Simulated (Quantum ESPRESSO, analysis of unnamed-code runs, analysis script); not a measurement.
# Where N_O puts its levels in Al2O3 (R-3c) (Quantum ESPRESSO)

At which Fermi levels does N_O in Al2O3 (R-3c) change its charge? Model: a cell of 80 host atoms with 1 O taken out and 1 N put in.

Main program and level: Quantum ESPRESSO 7.5; Quantum ESPRESSO plane-wave DFT, PBEsol, GBRV 1.5 PBEsol potentials.

### Step 1. The structure

The cell holds 80 atoms: 32 Al, 47 O and 1 N. Cell: a = 10.292 Å, b = 10.292 Å, c = 10.292 Å, α = 55.4°, β = 55.4°, γ = 55.4°. It derives from Al2O3 (space group R-3c). Nearest the centre at fractional (0.625, 0.278, 0.472): N49 at 0.00 Å, Al2 at 1.86 Å, Al41 at 1.86 Å, Al53 at 1.98 Å, Al54 at 1.98 Å, O80 at 2.53 Å, O16 at 2.53 Å, O58 at 2.63 Å.

Structure file:

```
CELL_PARAMETERS angstrom
4.77998 2.75972 8.68628
-4.77998 2.75972 8.68628
0.00000 -5.51945 8.68628
ATOMIC_POSITIONS crystal
Al 0.32395 0.32395 0.32395
Al 0.42605 0.42605 0.42605
Al 0.07395 0.07395 0.07395
Al 0.17605 0.17605 0.17605
O 0.22208 0.02792 0.37500
O 0.47208 0.12500 0.27792
O 0.02792 0.37500 0.22208
O 0.37500 0.22208 0.02792
O 0.12500 0.27792 0.47208
O 0.27792 0.47208 0.12500
Al 0.32395 0.32395 0.82395
Al 0.42605 0.42605 0.92605
Al 0.07395 0.07395 0.57395
Al 0.17605 0.17605 0.67605
O 0.22208 0.02792 0.87500
O 0.47208 0.12500 0.77792
O 0.02792 0.37500 0.72208
O 0.37500 0.22208 0.52792
O 0.12500 0.27792 0.97208
O 0.27792 0.47208 0.62500
Al 0.32395 0.82395 0.32395
Al 0.42605 0.92605 0.42605
Al 0.07395 0.57395 0.07395
Al 0.17605 0.67605 0.17605
O 0.22208 0.52792 0.37500
O 0.47208 0.62500 0.27792
O 0.02792 0.87500 0.22208
O 0.37500 0.72208 0.02792
O 0.12500 0.77792 0.47208
O 0.27792 0.97208 0.12500
Al 0.32395 0.82395 0.82395
Al 0.42605 0.92605 0.92605
Al 0.07395 0.57395 0.57395
Al 0.17605 0.67605 0.67605
O 0.22208 0.52792 0.87500
O 0.47208 0.62500 0.77792
O 0.02792 0.87500 0.72208
O 0.37500 0.72208 0.52792
O 0.12500 0.77792 0.97208
O 0.27792 0.97208 0.62500
Al 0.82395 0.32395 0.32395
Al 0.92605 0.42605 0.42605
Al 0.57395 0.07395 0.07395
Al 0.67605 0.17605 0.17605
O 0.72208 0.02792 0.37500
O 0.97208 0.12500 0.27792
O 0.52792 0.37500 0.22208
O 0.87500 0.22208 0.02792
N 0.62500 0.27792 0.47208
O 0.77792 0.47208 0.12500
Al 0.82395 0.32395 0.82395
Al 0.92605 0.42605 0.92605
Al 0.57395 0.07395 0.57395
Al 0.67605 0.17605 0.67605
O 0.72208 0.02792 0.87500
O 0.97208 0.12500 0.77792
O 0.52792 0.37500 0.72208
O 0.87500 0.22208 0.52792
O 0.62500 0.27792 0.97208
O 0.77792 0.47208 0.62500
Al 0.82395 0.82395 0.32395
Al 0.92605 0.92605 0.42605
Al 0.57395 0.57395 0.07395
Al 0.67605 0.67605 0.17605
O 0.72208 0.52792 0.37500
O 0.97208 0.62500 0.27792
O 0.52792 0.87500 0.22208
O 0.87500 0.72208 0.02792
O 0.62500 0.77792 0.47208
O 0.77792 0.97208 0.12500
Al 0.82395 0.82395 0.82395
Al 0.92605 0.92605 0.92605
Al 0.57395 0.57395 0.57395
Al 0.67605 0.67605 0.67605
O 0.72208 0.52792 0.87500
O 0.97208 0.62500 0.77792
O 0.52792 0.87500 0.72208
O 0.87500 0.72208 0.52792
O 0.62500 0.77792 0.97208
O 0.77792 0.97208 0.62500
```

The host's dielectric constants go in as inputs: (3.30, 3.30, 3.26) along x, y and z for the electrons alone, (9.71, 9.71, 11.85) along x, y and z with the ions, from a response run on this crystal (DFPT, PBEsol, ph.x of Quantum ESPRESSO) at that run's own cell.

The cell's shortest repeat is 9.6 Å.

### Step 2. Quantum ESPRESSO: the charge states

Each charge needs its own total energy at its own relaxed structure. These runs start from structures relaxed at a lower cutoff in the same cell. A uniform background keeps charged cells neutral.

Method: Quantum ESPRESSO plane-wave DFT, PBEsol, GBRV 1.5 PBEsol potentials. One state in full; the table below says how the others differ.

pw.in reads:

```
&CONTROL
  calculation = 'relax'
  prefix = 'pwscf'
  outdir = './tmp'
  pseudo_dir = './pseudo'
  tprnfor = .true.
  disk_io = 'low'
  nstep = 70
  forc_conv_thr = 0.00097
  etot_conv_thr = 0.0001
/
&SYSTEM
  ibrav = 0
  nat = 80
  ntyp = 3
  ecutwfc = 40
  ecutrho = 324
  nbnd = 196
  occupations = 'fixed'
  tot_charge = -1
  nosym = .true.
/
&ELECTRONS
  conv_thr = 8d-08
  electron_maxstep = 100
  mixing_beta = 0.5
/
&IONS
  ion_dynamics = 'bfgs'
/
ATOMIC_SPECIES
Al    26.9815 al_pbesol_v1.uspp.F.UPF
O     15.9990 o_pbesol_v1.2.uspp.F.UPF
N     14.0070 n_pbesol_v1.2.uspp.F.UPF
CELL_PARAMETERS angstrom
   4.7799813494    2.7597235716    8.6862846280
  -4.7799813494    2.7597235716    8.6862846280
   0.0000000000   -5.5194471434    8.6862846280
ATOMIC_POSITIONS crystal
Al     0.3246600367    0.3242523388    0.3249453805
Al     0.4313273255    0.4239443041    0.4280960986
[... 13 atom lines left out ...]
O      0.4684264415    0.1226024450    0.7847819825
[... 1 atom line left out ...]
O      0.3710678073    0.2212009936    0.5281200550
[... 22 atom lines left out ...]
Al     0.8187079873    0.3219938099    0.3260862067
[... 3 atom lines left out ...]
O      0.7240165751    0.0239624271    0.3734452817
[... 1 atom line left out ...]
O      0.5265052678    0.3761729306    0.2185109046
[... 1 atom line left out ...]
N      0.6249757243    0.2756942766    0.4744920636
[... 3 atom lines left out ...]
Al     0.5744087889    0.0813310203    0.5699888910
Al     0.6756329732    0.1802852847    0.6686133675
[... 3 atom lines left out ...]
O      0.8791112879    0.2219252863    0.5288947379
[... 6 atom lines left out ...]
O      0.7236736887    0.5315404983    0.3736665132
[... 14 atom lines left out ...]
O      0.7816226880    0.9654349201    0.6272706422
K_POINTS crystal
1
0.25 0.25 0.25 1.0
```

pp_potential.in reads:

```
&INPUTPP
  prefix = 'pwscf'
  outdir = './tmp'
  filplot = 'potential.dat'
  plot_num = 11
/
&PLOT
  nfile = 1
  filepp(1) = 'potential.dat'
  iflag = 3
  output_format = 6
  fileout = 'potential.cube'
/
```

Started as:

```bash
$ OMP_NUM_THREADS=1 mpirun -n 4 pw.x -in pw.in > pw.out
$ OMP_NUM_THREADS=1 mpirun -n 4 pp.x -in pp_potential.in > pp_potential.out
```

What it wrote:

```text
[shortened: banners, details of potentials and solvers, and blank lines are left out]
     one sub-group per band group will be used
     scalapack distributed-memory algorithm (size of sub-group:  2*  2 procs)
     bravais-lattice index     =            0
     lattice parameter (alat)  =      19.4482  a.u.
     unit-cell volume          =    4639.5269 (a.u.)^3
     number of atoms/cell      =           80
     number of atomic types    =            3
     number of electrons       =       384.00
     number of Kohn-Sham states=          196
     kinetic-energy cutoff     =      40.0000  Ry
     charge density cutoff     =     324.0000  Ry
     scf convergence threshold =      8.0E-08
     mixing beta               =       0.5000
     number of iterations used =            8  plain     mixing
     energy convergence thresh.=      1.0E-04
     force convergence thresh. =      9.7E-04
     Exchange-correlation= SLA  PW   PSX  PSC
                           (   1   4  10   8   0   0   0)
     nstep                     =           70
     crystal axes: (cart. coord. in units of alat)
               a(1) = (   0.464457   0.268155   0.844022 )
               a(2) = (  -0.464457   0.268155   0.844022 )
               a(3) = (   0.000000  -0.536309   0.844022 )
     PseudoPot. # 1 for Al read from file:
     al_pbesol_v1.uspp.F.UPF
     Pseudo is Ultrasoft + core correction, Zval =  3.0
[...]
PseudoPot. # 2 for O  read from file:
     o_pbesol_v1.2.uspp.F.UPF
     Pseudo is Ultrasoft + core correction, Zval =  6.0
[...]
PseudoPot. # 3 for N  read from file:
     n_pbesol_v1.2.uspp.F.UPF
     Pseudo is Ultrasoft + core correction, Zval =  5.0
[...]
k = 0.0000 0.0000 0.2962 ( 19818 PWs)   bands (ev):
   -11.6174 -11.0968 -10.6662 -10.6531 -10.6374 -10.5800 -10.5596 -10.4893
[...]
highest occupied, lowest unoccupied level (ev):     9.0348   13.7892
!    total energy              =   -1758.19316340 Ry
     estimated scf accuracy    <       0.00000003 Ry
[...]
convergence has been achieved in  10 iterations
     Forces acting on atoms (cartesian axes, Ry/au):
     atom    1 type  1   force =    -0.00091642   -0.00041859   -0.00021332
[...]
Total force =     0.009531     Total SCF correction =     0.000142
[...]
number of scf cycles    =   1
     number of bfgs steps    =   0
     energy             new  =   -1758.1931634007 Ry
     new trust radius        =       0.0020334552 bohr
[...]
ATOMIC_POSITIONS (crystal)
Al               0.3245916002        0.3242853566        0.3249678033
[...]
Self-consistent Calculation
[...]
k = 0.0000 0.0000 0.2962 ( 19818 PWs)   bands (ev):
   -11.6163 -11.0954 -10.6648 -10.6517 -10.6357 -10.5784 -10.5578 -10.4875
[...]
highest occupied, lowest unoccupied level (ev):     9.0310   13.7902
!    total energy              =   -1758.19327809 Ry
[...]
convergence has been achieved in   6 iterations
     Forces acting on atoms (cartesian axes, Ry/au):
     atom    1 type  1   force =    -0.00026830   -0.00011773    0.00036028
[...]
Total force =     0.003111     Total SCF correction =     0.000018
[...]
bfgs converged in   3 scf cycles and   2 bfgs steps
[...]
End of BFGS Geometry Optimization
     Final energy             =   -1758.1932780929 Ry
[...]
ATOMIC_POSITIONS (crystal)
Al               0.3245294624        0.3243312946        0.3250003039
[...]
JOB DONE.
```

The job ended after 3.5 min (4 MPI ranks of Arm Neoverse V1, shared host; peak memory 2.4 GiB).

The runs, on 4 MPI ranks of Arm Neoverse V1, shared host:

```
charge  moment held (μB)                k-points  occupations    outcome  force calls  largest force component (eV/Å)     time
    −1           no spin  one point at (¼, ¼, ¼)        fixed  converged            3                           0.015  3.5 min
    +1           no spin  one point at (¼, ¼, ¼)        fixed  converged            3                           0.021  4.3 min
    +1                 2  one point at (¼, ¼, ¼)        fixed  converged            3                           0.015  7.4 min
     0                 1  one point at (¼, ¼, ¼)        fixed  converged            2                           0.024  4.8 min
```

### Step 3. Corrections and levels

A charged cell interacts with its periodic copies and the background. The energy of a point charge, screened by the host's static dielectric constant, removes the leading part. The potential at far atoms (Gaussian weight of 0.7 Å), less the host's and less the model's, gives a shift, which enters times the charge.

The host is the defect-free supercell at the same k-points; band edges come from the unit cell, dense mesh. Chemical potentials: Al (fcc), N (N2 molecule) and O (O2 molecule), in the same program.

Quantum ESPRESSO, by state, in eV:

```csv
charge,moment (μB),"energy over the host, electrons at the valence top",point-charge term,shift at far sites,its spread,correction
−1,0,170.199,0.227,-0.004,0.025,0.231
+1,0,168.467,0.227,-0.096,0.070,0.131
+1,2,168.064,0.227,-0.060,0.038,0.167
0,1,168.676,0.000,-0.026,0.015,0.000
```

Potentials at atomic sites for charge −1, some of the atoms:

| atom | distance from the model charge, at the starting site (Å) | potential less the host's (eV) | point-charge model (eV) |
| --- | --- | --- | --- |
| Al2 | 1.811 | 0.519 | 0.315 |
| O16 | 2.588 | 0.235 | 0.095 |
| O45 | 2.776 | 0.025 | 0.090 |
| O20 | 2.909 | -0.030 | 0.046 |
| Al63 | 3.570 | -0.064 | -0.017 |
| O7 | 3.802 | 0.060 | -0.030 |
| Al71 | 4.172 | -0.018 | -0.053 |
| O6 | 4.354 | -0.027 | -0.043 |
| Al3 | 4.446 | -0.095 | -0.064 |
| O35 | 4.642 | -0.041 | -0.074 |
| O29 | 4.778 | -0.047 | -0.057 |
| O17 | 4.837 | -0.099 | -0.070 |
| Al74 | 5.067 | -0.070 | -0.070 |
| O59 | 5.144 | -0.079 | -0.059 |
| O10 | 5.273 | -0.062 | -0.082 |
| Al22 | 5.387 | -0.112 | -0.070 |

Levels between the charges obtained, the lowest state of each, in eV from the valence top:

| level | corrected | uncorrected |
| --- | --- | --- |
| (+1/0) | 0.446 | 0.612 |
| (0/−1) | 1.754 | 1.522 |

Limit set by the element alone; other compounds of these elements are not counted. Chemical potentials from the elements' reference states: Al 0.00 eV, O -5.17 eV, N 0.00 eV. Formation energies (Al-rich), with the Fermi level at the valence top and at the conduction bottom (gap 5.99 eV):

```csv
charge,at valence top (eV),at conduction bottom (eV),correction included (eV)
+1,-0.09,5.90,0.17
0,0.36,0.36,0.00
−1,2.11,-3.87,0.23
```

(Fermi level (eV), lowest formation energy (eV)): (0.00, -0.09), (0.54, 0.36), (1.09, 0.36), (1.63, 0.36), (2.18, -0.06), (2.72, -0.61), (3.27, -1.15), (3.81, -1.70), (4.36, -2.24), (4.90, -2.79), (5.44, -3.33), (5.99, -3.87)

Limit set by the element alone; other compounds of these elements are not counted. Chemical potentials from the elements' reference states: O 0.00 eV, Al -7.75 eV, N 0.00 eV. Formation energy by charge state (O-rich; gap 5.99 eV):

```csv
charge,at valence top (eV),at conduction bottom (eV),correction included (eV)
+1,5.08,11.07,0.17
0,5.53,5.53,0.00
−1,7.28,1.29,0.23
```

Fermi level (eV), lowest formation energy (eV) and a bar from the least value:
```
     0.00       5.08 ###########################
     0.54       5.53 ##############################
     1.09       5.53 ##############################
     1.63       5.53 ##############################
     2.18       5.11 ###########################
     2.72       4.56 #######################
     3.27       4.01 ###################
     3.81       3.47 ###############
     4.36       2.93 ############
     4.90       2.38 ########
     5.44       1.84 ####
     5.99       1.29
```

### Step 4. Summary of results

| Item | Value |
| --- | --- |
| gap of the host | 5.99 eV |
| level (plus 1/0) | 0.45 eV above the valence top |
| level (0/minus 1) | 1.75 eV above the valence top |
| formation energy at charge plus 1, Fermi level at the valence top, the exchanged atoms from their elements | 5.08 eV |
| formation energy at charge 0, Fermi level at the valence top, the exchanged atoms from their elements | 5.53 eV |
| formation energy at charge minus 1, Fermi level at the valence top, the exchanged atoms from their elements | 7.28 eV |

**Reading.** With Quantum ESPRESSO, N_O has (+1/0) at 0.45 and (0/−1) at 1.75 eV above the valence top, in a gap of 5.99 eV (charges −1 to +1 were run). The largest correction, 0.231 eV at charge −1, is 0.227 eV from the point charge and 0.004 eV from the shift. Under Al-rich conditions the lowest formation energy of the charges run is negative for Fermi levels from 0.00 to 0.09 eV and from 2.11 to 5.99 eV. The foreign element is taken from its own standard phase; compounds that it forms with the host's elements would lower its chemical potential, for oxides and fluorides by several eV, and raise these energies as much. The elemental reference is the N2 molecule and O2 molecule, taken at 0 K, with no correction of the binding and no zero-point energy. What this leaves open: one k-point off the zone centre stands for the whole zone; PBEsol makes the gap too small and tends to spread out bound carriers.

[Logs are printed without paths, hosts, clocks, repeated set-up lines and the standing remarks that a program may print on its own settings, such as how far it seeks lower states.]

[Hosts, paths, dates, database ids (printed as entryN), source tags and the programs' standing remarks are cut or masked in the printed files.]

[Where a table of states has a column of steps, it counts the stored structures, which are thinned; the runs took as many ionic steps or more.]

[For some hosts the program warned that the k-mesh of the response run may be too coarse for force constants and the static dielectric constant; such warnings are not shown here.]
